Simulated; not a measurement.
# Cs_Mg (+1) in a 72-atom cell of MgF2 (P4_2/mnm)

Wanted: the geometry of Cs_Mg at charge +1 in MgF2 (P4_2/mnm), and the states that it brings. We take a cell of 72 host atoms with 1 Mg taken out and 1 Cs put in.

Calculated with an electronic-structure code; plane-wave PAW DFT, PBEsol; relaxation and single points of a defect supercell at fixed charge in a uniform background.

## Step 1: Set-up

The cell holds 72 atoms: 23 Mg, 48 F and 1 Cs. Cell: a = 9.279 Å, b = 9.279 Å, c = 9.191 Å, α = 90.0°, β = 90.0°, γ = 90.0°. It derives from MgF2 (space group P4_2/mnm). Nearest the centre at fractional (0.500, 0.500, 0.667): Cs68 at 0.00 Å, F15 at 1.99 Å, F71 at 1.99 Å, F48 at 2.00 Å, F28 at 2.00 Å, F54 at 2.00 Å, F34 at 2.00 Å, Mg62 at 3.06 Å. The cell carries charge +1.

Coordinates:

```xyz
72
Lattice="9.2787 0.0000 0.0000 0.0000 9.2787 0.0000 0.0000 0.0000 9.1909" Properties=species:S:1:pos:R:3 pbc="T T T"
Mg    2.3197    2.3197    1.5318
Mg    0.0000    0.0000    0.0000
F     3.2315    3.2315    0.0000
F     3.7276    0.9118    1.5318
F     1.4079    1.4079    0.0000
F     0.9118    3.7276    1.5318
Mg    2.3197    2.3197    4.5955
Mg    0.0000    0.0000    3.0636
F     3.2315    3.2315    3.0636
F     3.7276    0.9118    4.5955
F     1.4079    1.4079    3.0636
F     0.9118    3.7276    4.5955
Mg    2.3197    2.3197    7.6591
Mg    0.0000    0.0000    6.1273
F     3.2315    3.2315    6.1273
F     3.7276    0.9118    7.6591
F     1.4079    1.4079    6.1273
F     0.9118    3.7276    7.6591
Mg    2.3197    6.9591    1.5318
Mg    0.0000    4.6394    0.0000
F     3.2315    7.8709    0.0000
F     3.7276    5.5512    1.5318
F     1.4079    6.0472    0.0000
F     0.9118    8.3669    1.5318
Mg    2.3197    6.9591    4.5955
Mg    0.0000    4.6394    3.0636
F     3.2315    7.8709    3.0636
F     3.7276    5.5512    4.5955
F     1.4079    6.0472    3.0636
F     0.9118    8.3669    4.5955
Mg    2.3197    6.9591    7.6591
Mg    0.0000    4.6394    6.1273
F     3.2315    7.8709    6.1273
F     3.7276    5.5512    7.6591
F     1.4079    6.0472    6.1273
F     0.9118    8.3669    7.6591
Mg    6.9591    2.3197    1.5318
Mg    4.6394    0.0000    0.0000
F     7.8709    3.2315    0.0000
F     8.3669    0.9118    1.5318
F     6.0472    1.4079    0.0000
F     5.5512    3.7276    1.5318
Mg    6.9591    2.3197    4.5955
Mg    4.6394    0.0000    3.0636
F     7.8709    3.2315    3.0636
F     8.3669    0.9118    4.5955
F     6.0472    1.4079    3.0636
F     5.5512    3.7276    4.5955
Mg    6.9591    2.3197    7.6591
Mg    4.6394    0.0000    6.1273
F     7.8709    3.2315    6.1273
F     8.3669    0.9118    7.6591
F     6.0472    1.4079    6.1273
F     5.5512    3.7276    7.6591
Mg    6.9591    6.9591    1.5318
Mg    4.6394    4.6394    0.0000
F     7.8709    7.8709    0.0000
F     8.3669    5.5512    1.5318
F     6.0472    6.0472    0.0000
F     5.5512    8.3669    1.5318
Mg    6.9591    6.9591    4.5955
Mg    4.6394    4.6394    3.0636
F     7.8709    7.8709    3.0636
F     8.3669    5.5512    4.5955
F     6.0472    6.0472    3.0636
F     5.5512    8.3669    4.5955
Mg    6.9591    6.9591    7.6591
Cs    4.6394    4.6394    6.1273
F     7.8709    7.8709    6.1273
F     8.3669    5.5512    7.6591
F     6.0472    6.0472    6.1273
F     5.5512    8.3669    7.6591
```

Known beforehand: the electronic dielectric constant, (2.03, 2.03, 2.06), and the static one, (5.73, 5.73, 4.84), from a response run on this crystal (DFPT, PBEsol) at that run's own cell.

The cell's shortest repeat is 9.2 Å.

## Step 2: Geometry, PBEsol

Random displacements of about 0.05 Å break the site symmetry at the start, so that the relaxation can reach a distorted minimum if there is one. Forces are taken at one point at (¼, ¼, ¼). The cell holds 1 electron fewer than the neutral one, with a uniform background that keeps it neutral on the whole.

The input, qp1.relax/input.yaml:

```yaml
crystal:
  lattice:
    - [4.63936861, 0.0, 0.0]
    - [0.0, 4.63936861, 0.0]
    - [0.0, 0.0, 3.06364118]
  atoms:
    - { symbol: Mg, position: [0.5, 0.5, 0.5] }
    - { symbol: Mg, position: [0.0, 0.0, 0.0] }
    - { symbol: F, position: [0.69653738, 0.69653738, 0.0] }
    - { symbol: F, position: [0.80346262, 0.19653738, 0.5] }
    - { symbol: F, position: [0.30346262, 0.30346262, 0.0] }
    - { symbol: F, position: [0.19653738, 0.80346262, 0.5] }
  supercell: [2, 2, 3]
  defects: [{ substitution: { at: 67, symbol: Cs } }]
total_charge: 1
basis:
  ecutwfc: 420
  xc_grid: 2
hamiltonian:
  xc: pbesol
  pseudopotentials: { kind: paw, paw: { folder: soft_1 }, xc_functional: pbe }
kpoints:
  mp_grid: { grid: [1, 1, 1], shift: [0.25, 0.25, 0.25] }
scf:
  occupations: { method: fixed }
  max_iter: 60
output:
  forces: true
  charged_corrections: { epsilon: [2.03, 2.03, 2.06], static_epsilon: [5.73, 5.73, 4.84] }
relax:
  f_tol: 0.02
  max_steps: 80
  random_displacement: { amplitude: 0.05, seed: 4219 }
checkpoint:
  write: "../qp1.relax.run"
  compress: false
  write_wavefunctions: true
  write_every: 100000
```

Run with:

```
$ dft run input.yaml --threads 4 --pin off --max-ram 15073MiB --backend cpu --events-out ev --progress --plain --runs-dir out
```

Numbers of over 12 decimals in the logs are rounded to 6 here.

The program printed:

```text
[... repeated set-up lines and file paths are left out, and long positions are rounded to six places ...]
Engine: dft, aarch64-unknown-linux-gnu
Pseudopotentials: kind: paw
Pseudopotential: Mg, paw, valence charge 10, recommended cutoff 420 eV (normal), soft_1/Mg.paw
Pseudopotential: F, paw, valence charge 7, recommended cutoff 420 eV (normal), soft_1/F.paw
Pseudopotential: Cs, paw, valence charge 9, recommended cutoff 420 eV (normal), soft_1/Cs.paw
Functional definition: PBEsol
  exchange = pbesol_x
  correlation = pbesol_c
Crystal: 72 atoms, lattice volume = 791.292 Å³
Basis set: ecut = 420 eV, 15483 PW (Γ), exchange–correlation on 128×128×128 points (8 copies of the dense FFT grid, shifted against one another)
Bands: 359, of which v1, the nominal top of the filled ones, is band 287 counted from 1 (286 counted from 0)
Symmetry: 1 space group operations
k-points: 1
Non-local potential: Mg, projectors of the file, l = 0: 3, l = 1: 2, l = 2: 1
Non-local potential: F, projectors of the file, l = 0: 2, l = 1: 2, l = 2: 1
Non-local potential: Cs, projectors of the file, l = 0: 3, l = 1: 2, l = 2: 2, l = 3: 2
PAW form: soft (Blöchl's): semilocal exchange-correlation on the pseudo side does not see the compensation charge
PAW frozen core: Mg, regenerated for the run's functional, and the local potential with it (the file was generated under x = pbe(κ = 0.804, μ = 0.219515), c = pbe(β = 0.066725))
PAW frozen core: F, regenerated for the run's functional, and the local potential with it (the file was generated under x = pbe(κ = 0.804, μ = 0.219515), c = pbe(β = 0.066725))
PAW frozen core: Cs, regenerated for the run's functional, and the local potential with it (the file was generated under x = pbe(κ = 0.804, μ = 0.219515), c = pbe(β = 0.066725))
PAW one-centre angular grid: Mg, 110 points (default); XC on 64 Gauss nodes
PAW one-centre angular grid: F, 110 points (default); XC on 64 Gauss nodes
PAW one-centre angular grid: Cs, 194 points (default); XC on 64 Gauss nodes
Initial density: superposition of atomic densities (chi_scale 0.1, normalization cell, long waves kept (reshape's long-wave potential 0.09 eV rms))
Initial wavefunctions: pseudopotential atomic-orbital guess
Functional: x = pbesol(κ = 0.804, μ = 0.123457), c = pbesol(β = 0.046)
SCF iter   1: F=—  HF=-88116.975489 eV  |F-HF|=—  |Δ(HF+E_count)|=         —  Δρ=1.16e-1  dr2=7.24e1  ethr=3.10e-3  ⟨swp⟩=5.0  Hψ=1062  notcnv=0  defer=70
preconditioner: auto → Resta (q_TF=auto, 2.586 Å⁻¹)  ε∞=3.0  [insulator: Δε(μ)=0.293 eV  Ē_g=18.233 eV  n_scr=250 (ndim 8)  ℏωp=26.0 eV  f_vac=0.002  ε∞_Penn≈3.0]
SCF iter   2: F=—  HF=-88095.993648 eV  |F-HF|=—  |Δ(HF+E_count)|=    2.10e1  Δρ=5.73e-2  dr2=2.12e1  ethr=3.10e-3  ⟨swp⟩=3.0  Hψ=654  notcnv=0  defer=70
SCF iter   3: F=—  HF=-88094.282686 eV  |F-HF|=—  |Δ(HF+E_count)|=    1.71e0  Δρ=4.27e-2  dr2=1.11e1  ethr=3.10e-3  ⟨swp⟩=3.0  Hψ=584  notcnv=0  defer=67
SCF iter   4: F=—  HF=-88091.830917 eV  |F-HF|=—  |Δ(HF+E_count)|=    2.45e0  Δρ=2.12e-2  dr2=2.57e0  ethr=1.94e-3  ⟨swp⟩=3.0  Hψ=583  notcnv=0  defer=68
SCF iter   5: F=—  HF=-88091.739378 eV  |F-HF|=—  |Δ(HF+E_count)|=   9.15e-2  Δρ=1.91e-2  dr2=1.91e0  ethr=4.47e-4  ⟨swp⟩=3.0  Hψ=581  notcnv=0  defer=70
SCF iter   6: F=—  HF=-88091.471177 eV  |F-HF|=—  |Δ(HF+E_count)|=   2.68e-1  Δρ=1.33e-2  dr2=1.02e0  ethr=3.33e-4  ⟨swp⟩=3.0  Hψ=442  notcnv=0  defer=70
SCF iter   7: F=—  HF=-88091.990260 eV  |F-HF|=—  |Δ(HF+E_count)|=   5.19e-1  Δρ=2.82e-2  dr2=4.27e0  ethr=1.78e-4  ⟨swp⟩=3.0  Hψ=491  notcnv=0  defer=70  recentre
SCF iter   8: F=—  HF=-88091.523567 eV  |F-HF|=—  |Δ(HF+E_count)|=   4.67e-1  Δρ=2.18e-2  dr2=2.56e0  ethr=1.78e-4  ⟨swp⟩=3.0  Hψ=533  notcnv=0  defer=70
SCF iter   9: F=—  HF=-88091.638248 eV  |F-HF|=—  |Δ(HF+E_count)|=   1.15e-1  Δρ=1.56e-2  dr2=1.32e0  ethr=1.78e-4  ⟨swp⟩=3.0  Hψ=491  notcnv=0  defer=70
SCF iter  10: F=—  HF=-88091.581532 eV  |F-HF|=—  |Δ(HF+E_count)|=   5.67e-2  Δρ=1.45e-2  dr2=1.15e0  ethr=1.78e-4  ⟨swp⟩=2.0  Hψ=384  notcnv=0  defer=70
SCF iter  11: F=—  HF=-88091.534081 eV  |F-HF|=—  |Δ(HF+E_count)|=   4.75e-2  Δρ=1.34e-2  dr2=9.90e-1  ethr=1.78e-4  ⟨swp⟩=1.0  Hψ=292  notcnv=0  defer=67
SCF iter  12: F=—  HF=-88091.439137 eV  |F-HF|=—  |Δ(HF+E_count)|=   9.49e-2  Δρ=1.07e-2  dr2=6.38e-1  ethr=1.73e-4  ⟨swp⟩=2.0  Hψ=293  notcnv=0  defer=68
SCF iter  13: F=—  HF=-88091.453071 eV  |F-HF|=—  |Δ(HF+E_count)|=   1.39e-2  Δρ=2.25e-2  dr2=2.79e0  ethr=1.11e-4  ⟨swp⟩=2.0  Hψ=293  notcnv=0  defer=69  recentre
SCF iter  14: F=—  HF=-88091.414165 eV  |F-HF|=—  |Δ(HF+E_count)|=   3.89e-2  Δρ=8.74e-3  dr2=4.07e-1  ethr=1.11e-4  ⟨swp⟩=2.0  Hψ=384  notcnv=0  defer=67
SCF iter  15: F=—  HF=-88091.433586 eV  |F-HF|=—  |Δ(HF+E_count)|=   1.94e-2  Δρ=1.19e-2  dr2=7.69e-1  ethr=7.09e-5  ⟨swp⟩=1.0  Hψ=292  notcnv=0  defer=67
SCF iter  16: F=—  HF=-88091.404635 eV  |F-HF|=—  |Δ(HF+E_count)|=   2.90e-2  Δρ=7.94e-3  dr2=3.27e-1  ethr=7.09e-5  ⟨swp⟩=2.0  Hψ=293  notcnv=0  defer=67
SCF iter  17: F=—  HF=-88091.404966 eV  |F-HF|=—  |Δ(HF+E_count)|=   3.30e-4  Δρ=1.33e-2  dr2=8.67e-1  ethr=5.69e-5  ⟨swp⟩=1.0  Hψ=292  notcnv=0  defer=67  recentre
SCF iter  18: F=—  HF=-88091.409271 eV  |F-HF|=—  |Δ(HF+E_count)|=   4.31e-3  Δρ=2.21e-2  dr2=2.69e0  ethr=5.69e-5  ⟨swp⟩=1.0  Hψ=292  notcnv=0  defer=67
SCF iter  19: F=—  HF=-88091.407295 eV  |F-HF|=—  |Δ(HF+E_count)|=   1.98e-3  Δρ=2.20e-2  dr2=2.66e0  ethr=5.69e-5  ⟨swp⟩=1.0  Hψ=292  notcnv=0  defer=67
SCF iter  20: F=—  HF=-88091.412504 eV  |F-HF|=—  |Δ(HF+E_count)|=   5.21e-3  Δρ=1.03e-2  dr2=5.83e-1  ethr=5.69e-5  ⟨swp⟩=1.0  Hψ=292  notcnv=0  defer=67
SCF iter  21: F=—  HF=-88091.404903 eV  |F-HF|=—  |Δ(HF+E_count)|=   7.60e-3  Δρ=8.53e-3  dr2=3.93e-1  ethr=5.69e-5  ⟨swp⟩=1.0  Hψ=292  notcnv=0  defer=67
SCF iter  22: F=—  HF=-88091.402132 eV  |F-HF|=—  |Δ(HF+E_count)|=   2.77e-3  Δρ=7.86e-3  dr2=3.41e-1  ethr=5.69e-5  ⟨swp⟩=1.0  Hψ=292  notcnv=0  defer=67
SCF iter  23: F=—  HF=-88091.411640 eV  |F-HF|=—  |Δ(HF+E_count)|=   9.51e-3  Δρ=2.23e-2  dr2=2.72e0  ethr=5.69e-5  ⟨swp⟩=1.0  Hψ=292  notcnv=0  defer=67  recentre
SCF iter  24: F=—  HF=-88091.408817 eV  |F-HF|=—  |Δ(HF+E_count)|=   2.82e-3  Δρ=2.21e-2  dr2=2.68e0  ethr=5.69e-5  ⟨swp⟩=1.0  Hψ=292  notcnv=0  defer=67
SCF iter  25: F=—  HF=-88091.406221 eV  |F-HF|=—  |Δ(HF+E_count)|=   2.60e-3  Δρ=9.50e-3  dr2=4.98e-1  ethr=5.69e-5  ⟨swp⟩=1.0  Hψ=292  notcnv=0  defer=67
SCF iter  26: F=—  HF=-88091.403228 eV  |F-HF|=—  |Δ(HF+E_count)|=   2.99e-3  Δρ=8.59e-3  dr2=4.04e-1  ethr=5.69e-5  ⟨swp⟩=1.0  Hψ=292  notcnv=0  defer=67
[...]
relax step   3: F+E_penalty+E_count = -88098.66817122 eV  Δ(F+E_penalty+E_count) = -1.724e0 eV  max|allowed force component| = 4.767e-1 eV/Å  Δτ_max = 0.1777 Å  (16 SCF iters, dr2 threshold 1.00e-4 eV, accepted)
relax step   4: F+E_penalty+E_count = -88098.97757774 eV  Δ(F+E_penalty+E_count) = -3.094e-1 eV  max|allowed force component| = 3.710e-1 eV/Å  Δτ_max = 0.2000 Å  (10 SCF iters, dr2 threshold 1.42e-5 eV, accepted)
relax step   5: F+E_penalty+E_count = -88099.06149564 eV  Δ(F+E_penalty+E_count) = -8.392e-2 eV  max|allowed force component| = 1.491e-1 eV/Å  Δτ_max = 0.0819 Å  (9 SCF iters, dr2 threshold 8.60e-6 eV, accepted)
relax step   6: F+E_penalty+E_count = -88099.08543929 eV  Δ(F+E_penalty+E_count) = -2.394e-2 eV  max|allowed force component| = 2.449e-1 eV/Å  Δτ_max = 0.1897 Å  (11 SCF iters, dr2 threshold 3.59e-6 eV, accepted)
relax step   7: F+E_penalty+E_count = -88099.15651140 eV  Δ(F+E_penalty+E_count) = -7.107e-2 eV  max|allowed force component| = 1.899e-1 eV/Å  Δτ_max = 0.2000 Å  (10 SCF iters, dr2 threshold 9.69e-6 eV, accepted)
relax step   8: F+E_penalty+E_count = -88099.17854815 eV  Δ(F+E_penalty+E_count) = -2.204e-2 eV  max|allowed force component| = 1.569e-1 eV/Å  Δτ_max = 0.1192 Å  (8 SCF iters, dr2 threshold 2.17e-5 eV, accepted)
relax step   9: F+E_penalty+E_count = -88099.16925695 eV  Δ(F+E_penalty+E_count) = +9.291e-3 eV  max|allowed force component| = 1.604e-1 eV/Å  Δτ_max = 0.1265 Å  (8 SCF iters, dr2 threshold 1.48e-5 eV, rejected (line search))
relax step  10: F+E_penalty+E_count = -88099.18537159 eV  Δ(F+E_penalty+E_count) = -6.823e-3 eV  max|allowed force component| = 1.502e-1 eV/Å  Δτ_max = 0.0601 Å  (11 SCF iters, accepted)
relax step  11: F+E_penalty+E_count = -88099.19644618 eV  Δ(F+E_penalty+E_count) = -1.107e-2 eV  max|allowed force component| = 6.579e-2 eV/Å  Δτ_max = 0.0404 Å  (6 SCF iters, dr2 threshold 1.54e-5 eV, accepted)
relax step  12: F+E_penalty+E_count = -88099.19789946 eV  Δ(F+E_penalty+E_count) = -1.453e-3 eV  max|allowed force component| = 3.253e-2 eV/Å  Δτ_max = 0.0143 Å  (8 SCF iters, dr2 threshold 8.31e-7 eV, accepted)
SCF iter   1: F=—  HF=-88099.196380 eV  |F-HF|=—  |Δ(HF+E_count)|=         —  Δρ=6.36e-4  dr2=1.55e-3  ethr=5.08e-6  ⟨swp⟩=4.0  Hψ=637  notcnv=0  defer=70
SCF iter   2: F=—  HF=-88099.196314 eV  |F-HF|=—  |Δ(HF+E_count)|=   6.55e-5  Δρ=5.24e-4  dr2=1.29e-3  ethr=2.69e-7  ⟨swp⟩=2.0  Hψ=579  notcnv=0  defer=69
SCF iter   3: F=—  HF=-88099.196230 eV  |F-HF|=—  |Δ(HF+E_count)|=   8.41e-5  Δρ=3.34e-4  dr2=6.09e-4  ethr=2.24e-7  ⟨swp⟩=2.0  Hψ=488  notcnv=0  defer=67
SCF iter   4: F=—  HF=-88099.196178 eV  |F-HF|=—  |Δ(HF+E_count)|=   5.24e-5  Δρ=1.45e-4  dr2=1.13e-4  ethr=1.06e-7  ⟨swp⟩=2.0  Hψ=485  notcnv=0  defer=67
SCF iter   5: F=—  HF=-88099.196129 eV  |F-HF|=—  |Δ(HF+E_count)|=   4.85e-5  Δρ=3.74e-5  dr2=7.52e-6  ethr=1.98e-8  ⟨swp⟩=2.0  Hψ=548  notcnv=0  defer=67
SCF iter   6: F=—  HF=-88099.198158 eV  |F-HF|=—  |Δ(HF+E_count)|=   2.03e-3  Δρ=1.88e-5  dr2=1.68e-6  ethr=1.31e-9  ⟨swp⟩=2.0  Hψ=556  notcnv=0  defer=67
SCF iter   7: F=—  HF=-88099.198159 eV  |F-HF|=—  |Δ(HF+E_count)|=   3.67e-7  Δρ=5.16e-6  dr2=1.62e-7  ethr=2.92e-10  ⟨swp⟩=2.0  Hψ=550  notcnv=0  defer=67
SCF iter   8: F=-88099.198159 eV  HF=-88099.198159 eV  |F-HF|=1.96e-9  |Δ(HF+E_count)|=   7.65e-8  Δρ=2.07e-6  dr2=2.72e-8  ethr=1.74e-11  ⟨swp⟩=4.0  Hψ=942  notcnv=0
SCF 13 converged in 8 iterations: F = -88099.198159 eV  dr2 = 2.72e-8
relax step  13: F+E_penalty+E_count = -88099.19815858 eV  Δ(F+E_penalty+E_count) = -2.591e-4 eV  max|allowed force component| = 1.634e-2 eV/Å  Δτ_max = 0.0078 Å  (8 SCF iters, accepted)
NSCF: frozen V_eff on 1 k-points
the band table was solved once a step of the walk had ended and its energy, with any forces and stress, was formed, with the checks that follow a solve (1481 applications of the Hamiltonian). They found nothing against the state; [...]
SCF converged after 8 iterations
Free energy (F): -88099.198159 eV
Harris-Foulkes:  -88099.198159 eV  (|F-HF|=1.96e-9)
Internal energy: -88099.198159 eV  (E = F + TS)
E sigma→0 (E₀):  -88099.198159 eV
Fermi energy:    2.571058 eV
--- Per-component energies (eV) ---
  E_band       = -9410.107295
  E_kinetic    = 11321.038823
  E_local      = -65148.783513  (includes V_loc(G=0)·N_el)
  E_nonlocal   = 8716.264726
  E_hartree    = 22916.832271
  E_xc         = -4454.861461
  E_vxc        = -5661.792303  (∫ρ·V_xc dr)
  E_paw        = -21157.545774  (= ΣΔE_a)
  E_vpaw       = -4470.528519  (= ΣTr[D̂ρ^β])
  E_aug_tail   = 0.029410  (compensation charges beyond the density's cutoff)
  E_ewald      = -40295.707886
  E_core_change = 3.535245  (= ΣΔE_core)
  E_smearing   = -0.000000  (= −TS)
  E_closure    = -0.000000  (closes the sum)
  E_deformation_potential = 13.313516  (in the stress; not in F)
  Σ components = -88099.198159   (vs F -88099.198159, Δ=0.00e0)
--- Forces (eV/Å), atoms counted from 1 ---
  atom   1  Mg    -0.00050875     0.00191796     0.00041072
  atom   2  Mg    -0.00056202     0.00010531     0.00139794
  [... 12 atoms left out ...]
  atom  15  F     -0.00156150    -0.00217818     0.00015619
  [... 12 atoms left out ...]
  atom  28  F     -0.00835713     0.00237440    -0.00662605
  [... 4 atoms left out ...]
  atom  33  F     -0.00010134    -0.00032483    -0.00012665
  atom  34  F     -0.00790308    -0.00455303    -0.00916824
  [... 13 atoms left out ...]
  atom  48  F     -0.00383057     0.01005318     0.01373975
  [... 5 atoms left out ...]
  atom  54  F      0.00490889    -0.00499468    -0.00177527
  [... 1 atom left out ...]
  atom  56  Mg    -0.00460320     0.00212137    -0.00111484
  [... 5 atoms left out ...]
  atom  62  Mg    -0.00365357     0.00086753    -0.00101245
  [... 5 atoms left out ...]
  atom  68  Cs     0.01611343     0.01060006     0.01633661
  [... 2 atoms left out ...]
  atom  71  F     -0.00338128    -0.00751182    -0.00839961
  [... 1 atom left out ...]
  max |Σ_I F_I| component: 3.02e-5 eV/Å
--- Charged-cell corrections in eV (Makov–Payne, q = +1.000 e, ε = [5.730, 5.730, 4.840]) ---
  F (periodic)     = -88099.198159  (uncorrected; the corrections below are reported, never added to it)
  E_corr1          = +0.406973  (monopole, q²α_M/2ε̄L, of the cell on which ε is isotropic)
  F Makov-Payne    = -88098.791186  (F + E_corr1; no measured alignment; for a localised charge, not one spread in a band: unchecked)
  no potential alignment in this run, which stands beside a crystal: run the host's input off dft write-host-input, and read the two finished runs by dft place-levels (neither reads a slab, a wire or a sheet, whose cell leaves a vacuum)
--- Band table (eV) ---
  k-point 0: bands = ["-68.2695", "-68.2613", "-67.9486", "-67.9423", [... 351 left out ...] "18.1178", "18.1338", "18.1681", "18.1885"]
--- Relaxed structure (13 steps of the walk, 12 accepted, 0 SCFs on fresh bases) ---
  F+E_penalty+E_count = -88099.19815858 eV   max|allowed force component| = 1.634e-2 eV/Å
  atoms:
    - { symbol: Mg, position: [0.253286, 0.247882, 0.159902] }
    - { symbol: Mg, position: [0.000261, 0.004128, 0.003349] }
    [... 12 atoms left out ...]
    - { symbol: F, position: [0.343004, 0.317398, 0.651130] }
    [... 12 atoms left out ...]
    - { symbol: F, position: [0.351791, 0.571074, 0.455881] }
    [... 4 atoms left out ...]
    - { symbol: F, position: [0.349583, 0.840662, 0.664156] }
    - { symbol: F, position: [0.428866, 0.648298, 0.878313] }
    [... 13 atoms left out ...]
    - { symbol: F, position: [0.595848, 0.392787, 0.481187] }
    [... 5 atoms left out ...]
    - { symbol: F, position: [0.606197, 0.404457, 0.851704] }
    [... 1 atom left out ...]
    - { symbol: Mg, position: [0.511749, 0.497969, 0.011894] }
    [... 5 atoms left out ...]
    - { symbol: Mg, position: [0.502438, 0.488122, 0.321783] }
    [... 5 atoms left out ...]
    - { symbol: Cs, position: [0.461085, 0.540082, 0.666297] }
    [... 2 atoms left out ...]
    - { symbol: F, position: [0.683473, 0.656962, 0.683851] }
    [... 1 atom left out ...]
```

Run time: 3.7 min. Hardware: 4 threads of Arm Neoverse V2, shared host; peak memory 1.8 GiB.

The steps of the relaxation:

| step | energy less that of the first step (eV) | largest force component (eV/Å) |
| --- | --- | --- |
| 1 | 0.0000 | 6.2794 |
| 2 | -5.5412 | 2.2441 |
| 3 | -7.2650 | 0.4767 |
| 4 | -7.5744 | 0.3710 |
| 5 | -7.6583 | 0.1491 |
| 6 | -7.6823 | 0.2449 |
| 7 | -7.7533 | 0.1899 |
| 8 | -7.7754 | 0.1569 |
| 9 | -7.7661 | 0.1604 |
| 10 | -7.7822 | 0.1502 |
| 11 | -7.7933 | 0.0658 |
| 12 | -7.7947 | 0.0325 |
| 13 | -7.7950 | 0.0163 |

Relaxation step 9 was tried and not accepted.

The atoms that moved most (Å, from the sites as typed, ahead of the random displacement, the mean shift of all atoms taken out):

| atom | dx | dy | dz | length |
| --- | --- | --- | --- | --- |
| F28 | -0.468 | -0.250 | -0.410 | 0.670 |
| F34 | 0.247 | 0.467 | 0.409 | 0.668 |
| Cs68 | -0.366 | 0.375 | -0.008 | 0.524 |
| F71 | 0.290 | 0.051 | 0.153 | 0.332 |
| F15 | -0.053 | -0.284 | -0.147 | 0.324 |
| Mg67 | 0.139 | 0.084 | 0.125 | 0.205 |
| Mg7 | -0.081 | -0.137 | -0.121 | 0.200 |
| F48 | -0.027 | -0.080 | -0.178 | 0.197 |

The largest force component ends at 0.0163 eV/Å, within the tolerance of 0.02 eV/Å. The energy fell by 7.79 eV, counted from the randomly displaced start.

Neighbours of Cs68 at the end:

| atom | distance (Å) |
| --- | --- |
| F28 | 2.203 |
| F34 | 2.212 |
| F71 | 2.337 |
| F15 | 2.343 |
| F54 | 2.510 |
| F48 | 2.515 |
| F33 | 2.975 |
| F35 | 2.977 |

(Continued in part 2 of 2.)

[Logs are printed without paths, hosts, clocks, repeated set-up lines and the standing remarks that a program may print on its own settings, such as how far it seeks lower states.]

[Hosts, paths, dates, database ids (printed as entryN), source tags and the programs' standing remarks are cut or masked in the printed files.]

[A defect's name tells the site on which it was built; relaxed atoms can leave that site.]

[For some hosts the program warned that the k-mesh of the response run may be too coarse for force constants and the static dielectric constant; such warnings are not shown here.]
